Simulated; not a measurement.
## V_Si (0) in a 64-atom cell of SiC (F-43m)

Wanted: the geometry of V_Si at charge 0 in SiC (F-43m), and the states that it brings. We take a cell of 64 host atoms with 1 Si taken out.

Main program and level: unnamed code; plane-wave PAW DFT, PBE; relaxation and single points of a defect supercell.

## Step 1: The structure

The cell holds 63 atoms: 31 Si and 32 C. Cell: a = 8.759 Å, b = 8.759 Å, c = 8.759 Å, α = 90.0°, β = 90.0°, γ = 90.0°. It derives from SiC (space group F-43m). Nearest the centre at fractional (0.500, 0.500, 0.500): C53 at 1.90 Å, C31 at 1.90 Å, C8 at 1.90 Å, C46 at 1.90 Å, Si57 at 3.10 Å, Si58 at 3.10 Å, Si59 at 3.10 Å, Si28 at 3.10 Å.

Coordinates:

```xyz
63
Lattice="8.7595 0.0000 0.0000 0.0000 0.0000 -8.7595 0.0000 8.7595 0.0000" Properties=species:S:1:pos:R:3 pbc="T T T"
Si    0.0000    0.0000    0.0000
Si    0.0000    2.1899   -2.1899
Si    2.1899    2.1899    0.0000
Si    2.1899    0.0000   -2.1899
C     1.0949    3.2848   -1.0949
C     1.0949    1.0949   -3.2848
C     3.2848    1.0949   -1.0949
C     3.2848    3.2848   -3.2848
Si    0.0000    4.3797    0.0000
Si    0.0000    6.5696   -2.1899
Si    2.1899    6.5696    0.0000
Si    2.1899    4.3797   -2.1899
C     1.0949    7.6645   -1.0949
C     1.0949    5.4747   -3.2848
C     3.2848    5.4747   -1.0949
C     3.2848    7.6645   -3.2848
Si    0.0000    0.0000   -4.3797
Si    0.0000    2.1899   -6.5696
Si    2.1899    2.1899   -4.3797
Si    2.1899    0.0000   -6.5696
C     1.0949    3.2848   -5.4747
C     1.0949    1.0949   -7.6645
C     3.2848    1.0949   -5.4747
C     3.2848    3.2848   -7.6645
Si    0.0000    4.3797   -4.3797
Si    0.0000    6.5696   -6.5696
Si    2.1899    6.5696   -4.3797
Si    2.1899    4.3797   -6.5696
C     1.0949    7.6645   -5.4747
C     1.0949    5.4747   -7.6645
C     3.2848    5.4747   -5.4747
C     3.2848    7.6645   -7.6645
Si    4.3797    0.0000    0.0000
Si    4.3797    2.1899   -2.1899
Si    6.5696    2.1899    0.0000
Si    6.5696    0.0000   -2.1899
C     5.4747    3.2848   -1.0949
C     5.4747    1.0949   -3.2848
C     7.6645    1.0949   -1.0949
C     7.6645    3.2848   -3.2848
Si    4.3797    4.3797    0.0000
Si    4.3797    6.5696   -2.1899
Si    6.5696    6.5696    0.0000
Si    6.5696    4.3797   -2.1899
C     5.4747    7.6645   -1.0949
C     5.4747    5.4747   -3.2848
C     7.6645    5.4747   -1.0949
C     7.6645    7.6645   -3.2848
Si    4.3797    0.0000   -4.3797
Si    4.3797    2.1899   -6.5696
Si    6.5696    2.1899   -4.3797
Si    6.5696    0.0000   -6.5696
C     5.4747    3.2848   -5.4747
C     5.4747    1.0949   -7.6645
C     7.6645    1.0949   -5.4747
C     7.6645    3.2848   -7.6645
Si    4.3797    6.5696   -6.5696
Si    6.5696    6.5696   -4.3797
Si    6.5696    4.3797   -6.5696
C     5.4747    7.6645   -5.4747
C     5.4747    5.4747   -7.6645
C     7.6645    5.4747   -5.4747
C     7.6645    7.6645   -7.6645
```

The host's dielectric constants go in as inputs: 7.00 for the electrons alone, 10.39 with the ions, from a response run on this crystal (DFPT, PBE) at that run's own cell.

The cell's shortest repeat is 8.8 Å.

Spin is on, and the cell's moment is fixed at 2 μB.

## Step 2: Relaxing the atoms, PBE

Each atom starts 0.05 Å or so off its site in a random direction: a symmetric start keeps its symmetry, and would miss off-centre moves and Jahn–Teller distortions. Forces are taken at the zone centre alone. The moment is locked at 2 μB to get this spin state; other moments, where tried, are runs of their own.

Input file q0_M2.relax_smeared/input.yaml:

```yaml
crystal:
  lattice:
    - [4.37973038, 0.0, 0.0]
    - [0.0, 0.0, -4.37973038]
    - [0.0, 4.37973038, 0.0]
  atoms:
    - { symbol: Si, position: [0.0, 0.0, 0.0] }
    - { symbol: Si, position: [0.0, 0.5, 0.5] }
    - { symbol: Si, position: [0.5, 0.0, 0.5] }
    - { symbol: Si, position: [0.5, 0.5, 0.0] }
    - { symbol: C, position: [0.25, 0.25, 0.75] }
    - { symbol: C, position: [0.25, 0.75, 0.25] }
    - { symbol: C, position: [0.75, 0.25, 0.25] }
    - { symbol: C, position: [0.75, 0.75, 0.75] }
  supercell: [2, 2, 2]
  defects: [{ vacancy: 56 }]
basis:
  ecutwfc: 420
  xc_grid: 2
hamiltonian:
  xc: pbe
kpoints:
  mp_grid: { grid: [1, 1, 1] }
magnetization:
  spin_polarized: true
  initial_magnetization: 2
  spin_locking: { lock_magnetization: hard }
scf:
  occupations: { method: fermi_dirac, width: 0.01 }
  max_iter: 100
output:
  forces: true
  charged_corrections: { epsilon: 7.0, static_epsilon: 10.39 }
relax:
  f_tol: 0.01
  max_steps: 80
  random_displacement: { amplitude: 0.05, seed: 8446 }
checkpoint:
  write: "../q0_M2.relax_smeared.run"
  compress: false
  write_wavefunctions: true
  write_every: 100000
```

Command:

```
$ dft run input.yaml --threads 4 --pin off --max-ram 9420MiB --backend cpu --events-out ev --progress --plain --runs-dir out
```

Numbers of over 12 decimals in the logs are rounded to 6 here.

Output:

```text
[... repeated set-up lines and file paths are left out, and long positions are rounded to six places ...]
Engine: dft, aarch64-unknown-linux-gnu
Pseudopotentials: kind: paw
Pseudopotential: Si, paw, valence charge 4, recommended cutoff 420 eV (normal), Si.paw
Pseudopotential: C, paw, valence charge 4, recommended cutoff 420 eV (normal), C.paw
Functional definition: PBE
  parameter kappa = 0.804
  parameter beta = 0.066725
  exchange = pbe_x(kappa = kappa, mu = beta*pi^2/3)
  correlation = pbe_c(beta = beta)
Crystal: 63 atoms, lattice volume = 672.097 Å³
Basis set: ecut = 420 eV, 13205 PW (Γ), exchange–correlation on 120×120×120 points (8 copies of the dense FFT grid, shifted against one another)
Bands: 190, of which v1, the nominal top of the filled ones, is band 126 counted from 1 (125 counted from 0)
Symmetry: 1 space group operations
k-points: 1
Non-local potential: Si, projectors of the file, l = 0: 2, l = 1: 2, l = 2: 2
Non-local potential: C, projectors of the file, l = 0: 2, l = 1: 2, l = 2: 1
PAW form: soft (Blöchl's): semilocal exchange-correlation on the pseudo side does not see the compensation charge
PAW one-centre angular grid: Si, 110 points (default); XC on 64 Gauss nodes
PAW one-centre angular grid: C, 110 points (default); XC on 64 Gauss nodes
Initial density: superposition of atomic densities (chi_scale 0.1, normalization cell)
Starting moments: Σ|m| = 2 μB on 63 of 63 sites
Initial wavefunctions: pseudopotential atomic-orbital guess
Functional: x = pbe(κ = 0.804, μ = 0.219515), c = pbe(β = 0.066725)
SCF iter   1: F=—  HF=-27794.000233 eV  |F-HF|=—  |Δ(HF+E_count)|=         —  Δρ=7.46e-2 (↑7.46e-2 ↓7.44e-2)  dr2=1.81e2  dr2_m=4.17e-1  M=2.000 μB ∫|m|=2.019 μB  β_m=0.30  ethr=3.10e-3  ⟨swp⟩=6.0  Hψ=1748  notcnv=0  defer=36
preconditioner: auto → Kerker (q_TF=auto, 2.317 Å⁻¹)  [metal: Δε(μ)=0.016 eV  Ē_g=12.615 eV  σ=0.010 eV  W_gap=0.39  n_scr=146 (ndim 8)  ℏωp=22.7 eV  f_vac=0.000  D(μ)=42.56/eV (n_scr^D=460)]
spin=Collinear: Kerker preconditioning applied to the charge; magnetization (m = ρ↑ − ρ↓) channel mixes plain (no charge-response kernel on spin).
SCF iter   2: F=—  HF=-27760.257170 eV  |F-HF|=—  |Δ(HF+E_count)|=    3.37e1  Δρ=4.69e-2 (↑4.69e-2 ↓4.63e-2)  dr2=7.03e1  dr2_m=2.76e-1  M=2.000 μB ∫|m|=2.032 μB  β_m=0.53  ethr=3.10e-3  ⟨swp⟩=3.0  Hψ=706  notcnv=0  defer=115
SCF iter   3: F=—  HF=-27741.895847 eV  |F-HF|=—  |Δ(HF+E_count)|=    1.84e1  Δρ=2.24e-2 (↑2.24e-2 ↓1.53e-2)  dr2=1.59e1  dr2_m=1.67e-1  M=2.000 μB ∫|m|=2.089 μB  β_m=0.49  ethr=3.10e-3  ⟨swp⟩=4.0  Hψ=550  notcnv=0  defer=115
SCF iter   4: F=—  HF=-27739.851352 eV  |F-HF|=—  |Δ(HF+E_count)|=    2.04e0  Δρ=8.30e-3 (↑8.30e-3 ↓8.14e-3)  dr2=1.24e0  dr2_m=1.93e-2  M=2.000 μB ∫|m|=2.232 μB  β_m=0.66  ethr=3.10e-3  ⟨swp⟩=3.0  Hψ=462  notcnv=0  defer=115
SCF iter   5: F=—  HF=-27739.951503 eV  |F-HF|=—  |Δ(HF+E_count)|=   1.00e-1  Δρ=5.49e-3 (↑5.49e-3 ↓2.67e-3)  dr2=7.68e-1  dr2_m=1.89e-2  M=2.000 μB ∫|m|=2.270 μB  β_m=0.54  ethr=4.92e-4  ⟨swp⟩=2.5  Hψ=472  notcnv=0  defer=118
SCF iter   6: F=—  HF=-27739.896801 eV  |F-HF|=—  |Δ(HF+E_count)|=   5.47e-2  Δρ=2.42e-3 (↑2.42e-3 ↓1.16e-3)  dr2=1.42e-1  dr2_m=4.12e-3  M=2.000 μB ∫|m|=2.346 μB  β_m=0.59  ethr=3.05e-4  ⟨swp⟩=3.0  Hψ=463  notcnv=0  defer=115
SCF iter   7: F=—  HF=-27739.893688 eV  |F-HF|=—  |Δ(HF+E_count)|=   3.11e-3  Δρ=1.11e-3 (↑1.11e-3 ↓5.86e-4)  dr2=1.67e-2  dr2_m=2.08e-3  M=2.000 μB ∫|m|=2.382 μB  β_m=0.61  ethr=5.63e-5  ⟨swp⟩=2.5  Hψ=416  notcnv=0  defer=115
SCF iter   8: F=—  HF=-27739.896173 eV  |F-HF|=—  |Δ(HF+E_count)|=   2.49e-3  Δρ=6.95e-4 (↑6.95e-4 ↓3.45e-4)  dr2=3.49e-3  dr2_m=1.08e-3  M=2.000 μB ∫|m|=2.403 μB  β_m=0.73  ethr=6.61e-6  ⟨swp⟩=2.5  Hψ=487  notcnv=0  defer=115
SCF iter   9: F=—  HF=-27739.898826 eV  |F-HF|=—  |Δ(HF+E_count)|=   2.65e-3  Δρ=2.52e-4 (↑2.07e-4 ↓2.52e-4)  dr2=5.39e-4  dr2_m=2.44e-4  M=2.000 μB ∫|m|=2.449 μB  β_m=0.75  ethr=1.38e-6  ⟨swp⟩=2.5  Hψ=525  notcnv=0  defer=115
SCF iter  10: F=—  HF=-27739.899083 eV  |F-HF|=—  |Δ(HF+E_count)|=   2.56e-4  Δρ=1.51e-4 (↑1.40e-4 ↓1.51e-4)  dr2=8.37e-5  dr2_m=1.14e-4  M=2.000 μB ∫|m|=2.464 μB  β_m=0.88  ethr=2.14e-7  ⟨swp⟩=2.0  Hψ=613  notcnv=0  defer=115
SCF iter  11: F=—  HF=-27739.899322 eV  |F-HF|=—  |Δ(HF+E_count)|=   2.39e-4  Δρ=1.20e-4 (↑1.20e-4 ↓7.75e-5)  dr2=7.13e-5  dr2_m=5.42e-5  M=2.000 μB ∫|m|=2.476 μB  β_m=0.94  ethr=3.32e-8  ⟨swp⟩=2.5  Hψ=520  notcnv=0  defer=115
SCF iter  12: F=—  HF=-27739.899482 eV  |F-HF|=—  |Δ(HF+E_count)|=   1.60e-4  Δρ=4.43e-5 (↑2.83e-5 ↓4.43e-5)  dr2=3.36e-5  dr2_m=4.16e-6  M=2.000 μB ∫|m|=2.492 μB  β_m=0.87  ethr=2.83e-8  ⟨swp⟩=3.0  Hψ=572  notcnv=0  defer=115
SCF iter  13: F=—  HF=-27739.899490 eV  |F-HF|=—  |Δ(HF+E_count)|=   7.97e-6  Δρ=2.52e-5 (↑2.52e-5 ↓1.23e-5)  dr2=8.04e-6  dr2_m=1.49e-6  M=2.000 μB ∫|m|=2.496 μB  β_m=0.86  ethr=1.33e-8  ⟨swp⟩=2.0  Hψ=505  notcnv=0  defer=115
SCF iter  14: F=—  HF=-27739.899492 eV  |F-HF|=—  |Δ(HF+E_count)|=   2.18e-6  Δρ=9.75e-6 (↑9.75e-6 ↓5.01e-6)  dr2=9.29e-7  dr2_m=2.32e-7  M=2.000 μB ∫|m|=2.497 μB  β_m=0.85  ethr=9.92e-10  ⟨swp⟩=4.0  Hψ=1045  notcnv=0
SCF iter  15: F=-27739.899493 eV  HF=-27739.899493 eV  |F-HF|=2.34e-7  |Δ(HF+E_count)|=   3.11e-7  Δρ=4.50e-6 (↑4.50e-6 ↓2.64e-6)  dr2=3.37e-7  dr2_m=4.37e-8  M=2.000 μB ∫|m|=2.498 μB  ethr=3.69e-10  ⟨swp⟩=3.0  Hψ=880  notcnv=0
SCF 1 converged in 15 iterations: F = -27739.899493 eV  dr2 = 3.37e-7
  greatest PAW one-centre occupation: 0.682 electrons in one spin orbital (limit 2), on the C atom at site 52 (counted from 0), in its partial waves of l = 0
relax step   1: F+E_penalty+E_count = -27739.89949256 eV  Δ(F+E_penalty+E_count) = +0.000e0 eV  max|allowed force component| = 2.168e0 eV/Å  Δτ_max = 0.0000 Å  (15 SCF iters, dr2 threshold 2.50e-6 eV, accepted)
[... the SCF cycles and remarks between the steps are left out from here to the last step ...]
relax step   2: F+E_penalty+E_count = -27741.93673203 eV  Δ(F+E_penalty+E_count) = -2.037e0 eV  max|allowed force component| = 1.250e0 eV/Å  Δτ_max = 0.1776 Å  (9 SCF iters, dr2 threshold 1.00e-4 eV, accepted)
relax step   3: F+E_penalty+E_count = -27742.51794059 eV  Δ(F+E_penalty+E_count) = -5.812e-1 eV  max|allowed force component| = 2.764e-1 eV/Å  Δτ_max = 0.0644 Å  (8 SCF iters, dr2 threshold 9.76e-5 eV, accepted)
relax step   4: F+E_penalty+E_count = -27742.53048428 eV  Δ(F+E_penalty+E_count) = -1.254e-2 eV  max|allowed force component| = 1.821e-1 eV/Å  Δτ_max = 0.0248 Å  (9 SCF iters, dr2 threshold 4.77e-6 eV, accepted)
relax step   5: F+E_penalty+E_count = -27742.54426644 eV  Δ(F+E_penalty+E_count) = -1.378e-2 eV  max|allowed force component| = 7.219e-3 eV/Å  Δτ_max = 0.0099 Å  (8 SCF iters, dr2 threshold 2.07e-6 eV, accepted)
relax step   6: F+E_penalty+E_count = -27742.54426653 eV  Δ(F+E_penalty+E_count) = -9.318e-8 eV  max|allowed force component| = 7.359e-3 eV/Å  Δτ_max = 0.0000 Å  (4 SCF iters, accepted)
SCF iter   1: F=—  HF=-27742.544409 eV  |F-HF|=—  |Δ(HF+E_count)|=         —  Δρ=2.78e-5 (↑2.76e-5 ↓2.78e-5)  dr2=1.89e-5  dr2_m=3.99e-7  M=2.000 μB ∫|m|=2.731 μB  β_m=0.30  ethr=4.99e-8  ⟨swp⟩=4.0  Hψ=828  notcnv=0  defer=115
SCF iter   2: F=—  HF=-27742.544291 eV  |F-HF|=—  |Δ(HF+E_count)|=   1.17e-4  Δρ=1.90e-5 (↑1.90e-5 ↓1.90e-5)  dr2=8.48e-6  dr2_m=2.16e-7  M=2.000 μB ∫|m|=2.731 μB  β_m=0.60  ethr=7.49e-9  ⟨swp⟩=1.0  Hψ=438  notcnv=0  defer=115
SCF iter   3: F=—  HF=-27742.544289 eV  |F-HF|=—  |Δ(HF+E_count)|=   2.22e-6  Δρ=4.75e-6 (↑3.41e-6 ↓4.75e-6)  dr2=6.28e-7  dr2_m=1.41e-8  M=2.000 μB ∫|m|=2.731 μB  β_m=0.55  ethr=3.37e-9  ⟨swp⟩=2.0  Hψ=481  notcnv=0  defer=115
iter 4 did not close the SCF: its close was put off for a magnetic moment that had not settled (scf_convergence_deferred on its scf_iter line)
SCF iter   4: F=-27742.544289 eV  HF=-27742.544289 eV  |F-HF|=5.35e-10  |Δ(HF+E_count)|=   5.99e-8  Δρ=1.80e-6 (↑1.80e-6 ↓1.61e-6)  dr2=4.58e-8  dr2_m=4.44e-9  M=2.000 μB ∫|m|=2.731 μB  β_m=0.72  ethr=3.97e-11  ⟨swp⟩=3.0  Hψ=1142  notcnv=0
SCF iter   5: F=-27742.544289 eV  HF=-27742.544289 eV  |F-HF|=2.46e-9  |Δ(HF+E_count)|=   1.35e-8  Δρ=6.69e-7 (↑5.47e-7 ↓6.69e-7)  dr2=6.82e-9  dr2_m=1.05e-9  M=2.000 μB ∫|m|=2.731 μB  ethr=1.82e-11  ⟨swp⟩=1.0  Hψ=876  notcnv=0
SCF 7 converged in 5 iterations: F = -27742.544289 eV  dr2 = 6.82e-9
relax step   7: F+E_penalty+E_count = -27742.54428911 eV  Δ(F+E_penalty+E_count) = -2.258e-5 eV  max|allowed force component| = 1.823e-3 eV/Å  Δτ_max = 0.0006 Å  (5 SCF iters, accepted)
NSCF: frozen V_eff on 1 k-points
the band table was solved once a step of the walk had ended and its energy, with any forces and stress, was formed, with the checks that follow a solve (2036 applications of the Hamiltonian). They found nothing against the state; [...]
SCF converged after 5 iterations
Magnetization: 2.0000 μB (127.0000 up, 125.0000 down)
Absolute magnetization: 2.7350 μB (∫|ρ↑−ρ↓|, with the PAW one-centre terms)
Spin contamination: 0.1305 ħ² per cell (⟨S²⟩ above its minimum at these occupations)
Per-site moments (μB) at R_I (Å): [(7.774462148540113e-5, 0.781774), (-0.00054776, 0.781387), (-0.000411122, 0.780538), [... 60 left out ...]
Free energy (F): -27742.544289 eV
Harris-Foulkes:  -27742.544289 eV  (|F-HF|=2.46e-9)
Internal energy: -27742.544289 eV  (E = F + TS)
E sigma→0 (E₀):  -27742.544289 eV
Entropy (-TS):   -0.000000 eV (-0.000 meV/atom)
Fermi energy:    9.594619 (↑ 9.594634, ↓ 9.325266) eV
--- Per-component energies (eV) ---
  E_band       = 797.361714
  E_kinetic    = 4280.396446
  E_local      = -3627.601809  (includes V_loc(G=0)·N_el)
  E_nonlocal   = 1628.797373
  E_hartree    = 1121.150419
  E_xc         = -3307.322415
  E_vxc        = -3434.930810  (∫ρ·V_xc dr)
  E_paw        = -19073.320047  (= ΣΔE_a)
  E_vpaw       = -291.600346  (= ΣTr[D̂ρ^β])
  E_aug_tail   = 0.000367  (compensation charges beyond the density's cutoff)
  E_ewald      = -8764.644625
  E_smearing   = -0.000000  (= −TS)
  E_closure    = -0.000000  (closes the sum)
  Σ components = -27742.544289   (vs F -27742.544289, Δ=0.00e0)
--- Forces (eV/Å), atoms counted from 1 ---
  atom   1  Si    -0.00015385     0.00005597    -0.00027559
  atom   2  Si     0.00143588    -0.00004229     0.00076624
  [... 5 atoms left out ...]
  atom   8  C      0.00017347     0.00037557     0.00034868
  [... 10 atoms left out ...]
  atom  19  Si     0.00070446     0.00011760     0.00051076
  [... 7 atoms left out ...]
  atom  27  Si     0.00125121    -0.00044907     0.00002605
  atom  28  Si     0.00029243     0.00035472     0.00129201
  [... 2 atoms left out ...]
  atom  31  C     -0.00064416     0.00069740    -0.00136839
  [... 10 atoms left out ...]
  atom  42  Si     0.00061596    -0.00053834    -0.00152100
  [... 3 atoms left out ...]
  atom  46  C      0.00029466    -0.00025585     0.00169338
  [... 6 atoms left out ...]
  atom  53  C      0.00012766    -0.00005686    -0.00056320
  [... 3 atoms left out ...]
  atom  57  Si     0.00072434    -0.00099178     0.00089724
  atom  58  Si    -0.00026652    -0.00078022    -0.00023318
  [... 5 atoms left out ...]
  max |Σ_I F_I| component: 1.75e-5 eV/Å
--- Band table (eV) ---
  k-point 0 ↑: bands = ["-6.2857", "-4.7692", "-4.7692", "-4.7609", [... 182 left out ...] "17.7071", "17.7210", "17.7672", "17.8135"]
  k-point 0 ↓: bands = ["-6.2600", "-4.7644", "-4.7488", "-4.7488", [... 182 left out ...] "17.7630", "17.7630", "17.8228", "17.8229"]
--- Relaxed structure (7 steps of the walk, 7 accepted, 0 SCFs on fresh bases) ---
  F+E_penalty+E_count = -27742.54428911 eV   max|allowed force component| = 1.823e-3 eV/Å
  atoms:
    - { symbol: Si, position: [-0.000655, 0.000161, -0.000748] }
    - { symbol: Si, position: [-0.000506, 0.250025, 0.249115] }
    [... 5 atoms left out ...]
    - { symbol: C, position: [0.359921, 0.361765, 0.360844] }
    [... 10 atoms left out ...]
    - { symbol: Si, position: [0.249177, 0.501080, 0.248960] }
    [... 7 atoms left out ...]
    - { symbol: Si, position: [0.249125, 0.496516, 0.749473] }
    - { symbol: Si, position: [0.249131, 0.750376, 0.495612] }
    [... 2 atoms left out ...]
    - { symbol: C, position: [0.359683, 0.639810, 0.638913] }
    [... 10 atoms left out ...]
    - { symbol: Si, position: [0.498433, 0.249872, 0.749420] }
    [... 3 atoms left out ...]
    - { symbol: C, position: [0.637735, 0.361780, 0.638669] }
    [... 6 atoms left out ...]
    - { symbol: C, position: [0.637743, 0.639574, 0.360854] }
    [... 3 atoms left out ...]
    - { symbol: Si, position: [0.502979, 0.750377, 0.749470] }
    - { symbol: Si, position: [0.749633, 0.501079, 0.749419] }
    [... 5 atoms left out ...]
```

Wall time 37 s (4 threads of Arm Neoverse V2, shared host); peak memory 1 GiB; 2.4 min of CPU time.

Relaxation path:

```tsv
step	energy less that of the first step (eV)	largest force component (eV/Å)
1	0.0000	2.1682
2	-2.0372	1.2497
3	-2.6184	0.2764
4	-2.6310	0.1821
5	-2.6448	0.0072
6	-2.6448	0.0074
7	-2.6448	0.0018
```

The atoms that moved most (Å, from the sites as typed, ahead of the random displacement, the mean shift of all atoms taken out):

```tsv
atom	dx	dy	dz	length
C31	-0.128	0.128	-0.128	0.222
C8	-0.126	-0.118	0.118	0.209
C53	0.118	-0.118	-0.126	0.209
C46	0.118	0.126	0.118	0.209
Si27	-0.001	0.001	0.032	0.032
Si28	-0.001	-0.032	-0.001	0.032
Si57	0.032	0.001	-0.001	0.032
Si51	-0.005	0.005	0.014	0.016
```

The largest force component ends at 0.0018 eV/Å, within the tolerance of 0.01 eV/Å. The energy fell by 2.64 eV, counted from the randomly displaced start.

The atoms nearest to the centre after the run:

```tsv
atom	distance (Å)
C46	2.097
C53	2.106
C8	2.111
C31	2.119
Si44	3.084
Si51	3.090
Si58	3.091
Si34	3.093
Si42	3.094
Si57	3.096
Si59	3.097
Si27	3.099
Si12	3.103
Si28	3.105
Si50	3.105
Si19	3.108
```

(Continued in part 2 of 2.)

[Logs are printed without paths, hosts, clocks, repeated set-up lines and the standing remarks that a program may print on its own settings, such as how far it seeks lower states.]

[Hosts, paths, dates, database ids (printed as entryN), source tags and the programs' standing remarks are cut or masked in the printed files.]

[A defect's name tells the site on which it was built; relaxed atoms can leave that site.]

[For some hosts the program warned that the k-mesh of the response run may be too coarse for force constants and the static dielectric constant; such warnings are not shown here.]
